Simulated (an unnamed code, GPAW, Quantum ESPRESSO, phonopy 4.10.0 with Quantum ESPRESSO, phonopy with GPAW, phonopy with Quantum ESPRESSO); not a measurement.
# FeO (Wuestite): zone-centre modes from displaced atoms

Wanted: relaxed cell and Γ modes of FeO (Wuestite), from more than one program.

Program: Quantum ESPRESSO 7.5. Level of theory: DFT PBE, scalar-relativistic, plane waves, PseudoDojo norm-conserving pseudopotentials, collinear spin (first level). Results are calculated unless marked as measured.

The database entry behind the starting cell differs from later determinations by our own check (inexact against later determinations), so it need not match the best structure at ambient conditions.

### 1. The starting structure

The structure is cubic, space group Fm-3m (No. 225). Conventional cell: a = 4.311 Å, b = 4.311 Å, c = 4.311 Å, α = 90.00°, β = 90.00°, γ = 90.00°. Nearest to Fe lie 6 O at 2.16 Å. Nearest to O lie 6 Fe at 2.16 Å. Farther neighbours and most contacts between anions are not listed.

### 2. A first look

A cheap run with smearing and empty bands tells whether the crystal has a gap and keeps its moments, which sets the smearing width and the k meshes later on.

This step: DFT PBE, scalar-relativistic, plane waves, PAW; PAW set soft_1 (unnamed code).

Contents of input.yaml:

```yaml
crystal:
  lattice:
    - [-2.1554, 0.0, 2.1554]
    - [0.0, 2.1554, 2.1554]
    - [-2.1554, 2.1554, 0.0]
  atoms:
    - { symbol: Fe, position: [0.0, 0.0, 0.0], spin: 4.0 }
    - { symbol: O, position: [0.5, 0.5, 0.5], spin: 1.0 }
kpoints:
  mp_grid: { grid: [8, 8, 8] }
hamiltonian:
  xc: pbe
  pseudopotentials: { kind: paw, paw: { folder: soft_1 } }
scf:
  occupations: { method: gaussian, width: 0.1 }
output:
  forces: true
  stress: true
  eigenvalues: true
  populations: true
magnetization:
  spin_polarized: true
```

Run with:

```
$ dft run input.yaml --threads 4 --pin off --max-ram 9216MiB --backend cpu --events-out ev --progress --plain --runs-dir out
```

Numbers of over 12 decimals in the logs are rounded to 6 here.

Log:

```text
Engine: dft, aarch64-unknown-linux-gnu
Pseudopotentials: kind: paw
Pseudopotential: Fe, paw, valence charge 16, recommended cutoff 420 eV (normal), soft_1/Fe.paw
Pseudopotential: O, paw, valence charge 6, recommended cutoff 420 eV (normal), soft_1/O.paw
Functional definition: PBE
  parameter kappa = 0.804
  parameter beta = 0.066725
  exchange = pbe_x(kappa = kappa, mu = beta*pi^2/3)
  correlation = pbe_c(beta = beta)
Crystal: 2 atoms, lattice volume = 20.027 Å³
Basis set: ecut = 420 eV, 387 PW (Γ), exchange–correlation on 48×48×48 points (8 copies of the dense FFT grid, shifted against one another)
Bands: 18, of which v1, the nominal top of the filled ones, is band 11 counted from 1 (10 counted from 0)
Symmetry: 48 space group operations
Space group: Fm-3m (ITA 225), of the structure as read, at distance tolerance 2.7e-5 Å
[...]
atom   2  O     -0.00000000    -0.00000000     0.00000000
  max |Σ_I F_I| component: 2.23e-29 eV/Å
--- Stress (GPa, compression-positive) ---
       -0.058402      -0.000000      -0.000000
       -0.000000      -0.058402      -0.000000
       -0.000000      -0.000000      -0.058402
  P = ⅓ Tr σ = -0.0584 GPa (-0.584 kbar)
--- Band table (eV; the first three rows and the last of 58) ---
  k-point 0 ↑: bands = [... 7 lower, 10.6617, 10.6669, 10.6669, 10.6669, 10.8657, 10.8657, 14.5357, 29.7446, ... 3 higher]
  k-point 1 ↑: bands = [... 7 lower, 9.5974, 10.7983, 10.7983, 11.1171, 11.9776, 11.9776, 15.5374, 27.6815, ... 3 higher]
  k-point 2 ↑: bands = [... 7 lower, 8.6703, 11.0715, 11.0715, 11.4425, 13.0847, 13.0847, 17.2131, 25.0356, ... 3 higher]
  k-point 28 ↓: bands = [... 7 lower, 8.9435, 14.4964, 14.4964, 15.3008, 15.6296, 16.3811, 23.2452, 24.2677, ... 3 higher]
--- Löwdin populations: 2 sites ---
  site symbol       q [e]    m [muB]
     0     Fe     14.8606     3.6112
     1      O      7.0099     0.3972
  spilling = 0.005885 (of n_electrons = 22.000000)
[key lines of the parts left out:]
SCF converged after 10 iterations
Magnetization: 4.0024 μB (13.0012 up, 8.9988 down)
Free energy (F): -5047.121502 eV
Fermi energy:    14.555429 eV
```

The job ended after 1 s (4 threads of Arm Neoverse V1, shared host; peak memory 0.28 GiB; 3 s of CPU time).

Worked out from the results:

```yaml
site_moments: 3.448, 0.3208 μB
pressure: -0.05840 GPa
volume_per_atom: 10.01 Å³
gap_on_the_k_mesh: 0 eV
```

No gap opens on this mesh, so smearing is kept; the start stands at -0.058 GPa.

### 3. Relaxing the cell, Quantum ESPRESSO PBE

A level has its own equilibrium cell, which is sought here; levels that aren't relaxed below take the first one's cell. Plane waves with collinear spin potentials: the basis doesn't move with the atoms and converges with the cutoff.

This step: DFT PBE, scalar-relativistic, plane waves, PseudoDojo norm-conserving pseudopotentials, collinear spin (Quantum ESPRESSO 7.5).

Contents of relax.py:

```python
import os
import numpy as np
from ase.io import read, write
from ase.calculators.espresso import Espresso, EspressoProfile
from ase.constraints import FixSymmetry
from ase.optimize import BFGS
from ase.filters import FrechetCellFilter

moments = [4.17, 0.38]
def calculator(label):
    return Espresso(profile=EspressoProfile(command='mpirun -n 4 pw.x -nk 4', pseudo_dir=os.path.abspath('pseudo')), directory=label,
                    pseudopotentials={'Fe': 'Fe.upf', 'O': 'O.upf'}, kpts=(16, 16, 16),
                    input_data=dict(ecutwfc=94.0, ecutrho=376.0, occupations='smearing', smearing='fd', degauss=0.00735, conv_thr=1e-10,
                                    mixing_beta=0.4, electron_maxstep=200, tprnfor=True, tstress=True))

atoms = read('POSCAR')
atoms.set_initial_magnetic_moments(moments)
atoms.set_constraint(FixSymmetry(atoms, symprec=1e-3))
atoms.calc = calculator('relax')
opt = BFGS(FrechetCellFilter(atoms), trajectory='relax.traj')
if not opt.run(fmax=0.002, steps=80):
    raise RuntimeError('relaxation not converged')
print('cell', atoms.cell.cellpar().round(4), 'volume per atom', round(atoms.get_volume() / len(atoms), 4))
```

Contents of POSCAR:

```
Fe O 
 1.0000000000000000
    -2.1554000000000002    0.0000000000000000    2.1554000000000002
     0.0000000000000000    2.1554000000000002    2.1554000000000002
    -2.1554000000000002    2.1554000000000002    0.0000000000000000
 Fe  O  
   1   1
Direct
 -0.0000000000000000  0.0000000000000000 -0.0000000000000000
  0.5000000000000000  0.5000000000000000  0.5000000000000000
```

Run with:

```
$ python relax.py
```

Log:

```text
[clock times left out]
Step          Energy          fmax
BFGS:    0    -3860.353229        0.042853
BFGS:    1    -3860.353296        0.032416
BFGS:    2    -3860.353381        0.000174
cell [ 3.0444  3.0444  3.0444 60.     60.     60.    ] volume per atom 9.9758
```

Step by step:

```
step  energy less that of the first step (eV)  volume (Å³)
   1                                   0.0000        20.03
   2                                  -0.0001        20.01
   3                                  -0.0002        19.95
```

```
conventional cell, symmetrised  before  after  change
                         a (Å)   4.311  4.305  -0.1 %
                         b (Å)   4.311  4.305  -0.1 %
                         c (Å)   4.311  4.305  -0.1 %
              volume (Å³/atom)   10.01   9.98  -0.4 %
```

Final coordinates:

```
CELL_PARAMETERS angstrom
-2.15269 0.00000 2.15269
0.00000 2.15269 2.15269
-2.15269 2.15269 0.00000
ATOMIC_POSITIONS crystal
Fe 0.00000 0.00000 0.00000
O 0.50000 0.50000 0.50000
```

Worked out from the results:

* volume per atom: 9.976 Å³
* site moments: 3.466, 0.32 μB

The cutoff is raised for this step, since the stress converges more slowly than the forces and a low one would shrink the cell.

### 4. Forces on displaced atoms, Quantum ESPRESSO PBE (own cell)

At the zone centre all cells move alike, so single atoms of the unit cell are moved, by 0.03 Å along the few directions that symmetry leaves unlike.

Contents of forces.py:

```python
import os
import numpy as np
from ase.io import read, write
from ase.calculators.espresso import Espresso, EspressoProfile
from glob import glob

moments = [4.17, 0.38]
def calculator(label):
    return Espresso(profile=EspressoProfile(command='mpirun -n 4 pw.x -nk 4', pseudo_dir=os.path.abspath('pseudo')), directory=label,
                    pseudopotentials={'Fe': 'Fe.upf', 'O': 'O.upf'}, kpts=(16, 16, 16),
                    input_data=dict(ecutwfc=82.0, ecutrho=328.0, occupations='smearing', smearing='fd', degauss=0.00735, conv_thr=1e-10,
                                    mixing_beta=0.4, electron_maxstep=200, tprnfor=True, tstress=False))

forces = []
for name in sorted(glob('POSCAR-*')):
    atoms = read(name, format='vasp')
    atoms.set_initial_magnetic_moments(np.repeat(moments, 1))
    atoms.calc = calculator(name.replace('POSCAR', 'disp'))
    forces.append(atoms.get_forces())
    print(name, 'energy', round(atoms.get_potential_energy(), 6), 'eV  largest force', round(float(abs(forces[-1]).max()), 5), 'eV/A', flush=True)
np.save('forces.npy', np.array(forces))
```

Contents of POSCAR:

```
Fe O 
 1.0000000000000000
    -2.1526929000000004    0.0000000000000000    2.1526929000000004
     0.0000000000000000    2.1526929000000008    2.1526929000000008
    -2.1526929000000004    2.1526928999999999    0.0000000000000000
 Fe  O  
   1   1
Direct
 -0.0000000000000000  0.0000000000000000 -0.0000000000000000
  0.5000000000000000  0.5000000000000000  0.5000000000000000
```

Contents of displace.py:

```python
import phonopy
from phonopy.interface.calculator import read_crystal_structure, write_supercells_with_displacements

cell, info = read_crystal_structure('POSCAR', interface_mode='vasp')
cell.magnetic_moments = [4.17, 0.38]
ph = phonopy.Phonopy(cell, supercell_matrix=[1, 1, 1], primitive_matrix='P')
ph.generate_displacements(distance=0.03)
write_supercells_with_displacements('vasp', ph.supercell, ph.supercells_with_displacements)
ph.save('phonopy_disp.yaml')
print(len(ph.supercells_with_displacements), 'displaced supercells of', len(ph.supercell), 'atoms')
```

Run with:

```
$ python displace.py
$ python forces.py
```

Log:

```text
POSCAR-001 energy -3860.341467 eV  largest force 0.06668 eV/A
POSCAR-002 energy -3860.341464 eV  largest force 0.06672 eV/A
```

The largest force component is 0.067 eV/Å.

### 5. Force constants by phonopy, Quantum ESPRESSO PBE (own cell)

Forces over shifts give the constants, symmetry fills in the rest, and the drift of the forces is removed so that the acoustic modes vanish at Γ.

Contents of phonons.py:

```python
import numpy as np
import phonopy

ph = phonopy.load('phonopy_disp.yaml', produce_fc=False, is_nac=False)
f = np.load('forces.npy')
ph.forces = f - f.mean(axis=1, keepdims=True)
ph.produce_force_constants()
ph.symmetrize_force_constants()
ph.run_qpoints([[0, 0, 0]])
print('THz', np.round(ph.qpoints.frequencies[0], 3))
ph.set_irreps([0, 0, 0], degeneracy_tolerance=0.05)
ph.show_irreps()
```

Run with:

```
$ python phonons.py
```

Log:

```text
THz [-0.     0.     0.     7.861  7.861  7.861]
RuntimeError: Magnetic space group is not supported.
```

Worked out from the results:

```yaml
highest_optical_zone_centre_mode_no_lo_to_term: 262.2 cm⁻¹
lowest_optical_zone_centre_mode: 262.2 cm⁻¹
```

No LO-TO term; unit eigenvectors of the mass-weighted matrix. Modes at Γ, with each element's share of the kinetic energy:

```
mode  frequency (cm⁻¹)  Fe %  O %
   1               0.0    78   22
   2               0.0    78   22
   3               0.0    78   22
   4             262.2    22   78
   5             262.2    22   78
   6             262.2    22   78
```

Displacements in mode 4 (262.2 cm⁻¹), the largest set to 1:
```
Fe1  0.00  0.00 -0.29
O2   0.00  0.00  1.00
```

The lowest optical mode at Γ lies at 262 cm⁻¹.

### 6. The level's own cell, GPAW PBE

A level has its own equilibrium cell, which is sought here; levels that aren't relaxed below take the first one's cell. Plane waves don't move with the atoms and converge with the cutoff; the PAW setups add fixed atomic parts.

This step: DFT PBE, scalar-relativistic, plane waves, GPAW PAW setups, collinear spin (GPAW 26.7.0).

Contents of relax.py:

```python
import os
import numpy as np
from ase.io import read, write
from gpaw import GPAW, PW, FermiDirac
from ase.constraints import FixSymmetry
from ase.optimize import BFGS
from ase.filters import FrechetCellFilter

moments = [4.17, 0.38]
def calculator(label):
    return GPAW(mode=PW(850), xc='PBE', kpts={'size': (16, 16, 16), 'gamma': True}, occupations=FermiDirac(0.1),
                convergence={'forces': 1e-4, 'density': 1e-7}, maxiter=200, txt=label + '.txt')

atoms = read('POSCAR')
atoms.set_initial_magnetic_moments(moments)
atoms.set_constraint(FixSymmetry(atoms, symprec=1e-3))
atoms.calc = calculator('relax')
opt = BFGS(FrechetCellFilter(atoms), trajectory='relax.traj')
if not opt.run(fmax=0.002, steps=80):
    raise RuntimeError('relaxation not converged')
print('cell', atoms.cell.cellpar().round(4), 'volume per atom', round(atoms.get_volume() / len(atoms), 4))
```

POSCAR is that of step 4.

Run with:

```
$ mpirun -n 4 gpaw python relax.py
```

Log:

```text
[clock times left out]
Step          Energy          fmax
BFGS:    0      -15.947025        0.124693
BFGS:    1      -15.947728        0.092601
BFGS:    2      -15.948809        0.001222
cell [ 3.0549  3.0549  3.0549 60.     60.     60.    ] volume per atom 10.0799
cell [ 3.0549  3.0549  3.0549 60.     60.     60.    ] volume per atom 10.0799
cell [ 3.0549  3.0549  3.0549 60.     60.     60.    ] volume per atom 10.0799
cell [ 3.0549  3.0549  3.0549 60.     60.     60.    ] volume per atom 10.0799
```

Step by step:

```
step  energy less that of the first step (eV)  volume (Å³)
   1                                   0.0000        19.95
   2                                  -0.0007        20.00
   3                                  -0.0018        20.16
```

```
conventional cell, symmetrised  before  after  change
                         a (Å)   4.305  4.320  +0.3 %
                         b (Å)   4.305  4.320  +0.3 %
                         c (Å)   4.305  4.320  +0.3 %
              volume (Å³/atom)    9.98  10.08  +1.0 %
```

The relaxed structure:

```
Fe O
1.0
    -2.16016    0.00000    2.16016
     0.00000    2.16016    2.16016
    -2.16016    2.16016    0.00000
Fe O
1 1
Direct
  0.00000 0.00000 0.00000
  0.50000 0.50000 0.50000
```

Worked out from the results:

```
volume per atom : 10.08 Å³
site moments    : 3.543, 0.234 μB
```

Its volume is 1.0 % above that of the first level. The cutoff is raised for this step, since the stress converges more slowly than the forces and a low one would shrink the cell.

### 7. Forces on displaced atoms, GPAW PBE (own cell)

Contents of forces.py:

```python
import os
import numpy as np
from ase.io import read, write
from gpaw import GPAW, PW, FermiDirac
from glob import glob
from ase.parallel import parprint, world

moments = [4.17, 0.38]
def calculator(label):
    return GPAW(mode=PW(650), xc='PBE', kpts={'size': (16, 16, 16), 'gamma': True}, occupations=FermiDirac(0.1),
                convergence={'forces': 1e-4, 'density': 1e-7}, maxiter=200, txt=label + '.txt')

forces = []
for name in sorted(glob('POSCAR-*')):
    atoms = read(name, format='vasp')
    atoms.set_initial_magnetic_moments(np.repeat(moments, 1))
    atoms.calc = calculator(name.replace('POSCAR', 'disp'))
    forces.append(atoms.get_forces())
    parprint(name, 'energy', round(atoms.get_potential_energy(), 6), 'eV  largest force', round(float(abs(forces[-1]).max()), 5), 'eV/A', flush=True)
if world.rank == 0:
    np.save('forces.npy', np.array(forces))
```

Contents of POSCAR:

```
Fe O 
 1.0000000000000000
    -2.1601553999999989    0.0000000000000000    2.1601553999999985
     0.0000000000000000    2.1601553999999989    2.1601553999999989
    -2.1601553999999989    2.1601553999999989    0.0000000000000000
 Fe  O  
   1   1
Direct
 -0.0000000000000000  0.0000000000000000 -0.0000000000000000
  0.5000000000000000  0.5000000000000000  0.5000000000000000
```

displace.py is that of step 4.

Run with:

```
$ python displace.py
$ mpirun -n 4 gpaw python forces.py
```

Log:

```text
POSCAR-001 energy -15.861538 eV  largest force 0.06658 eV/A
POSCAR-002 energy -15.861534 eV  largest force 0.06672 eV/A
```

Numbers from this step:

```yaml
net_force_left_over_by_displaced_cell: 1.00e-5, 1.40e-4 eV/Å
```

The largest force component is 0.067 eV/Å. The forces are taken at 650 eV, well under the cutoff of the relaxation, so they carry a larger basis error.

(Part 1 of 2 ends here.)

[Host names and launcher messages were left out of these logs when they were recorded.]

[Logs are printed without paths, hosts, clocks, repeated set-up lines and the standing remarks that a program may print on its own settings, such as how far it seeks lower states.]

[Hosts, paths, dates, database ids (printed as entryN), source tags and the programs' standing remarks are cut or masked in the printed files.]
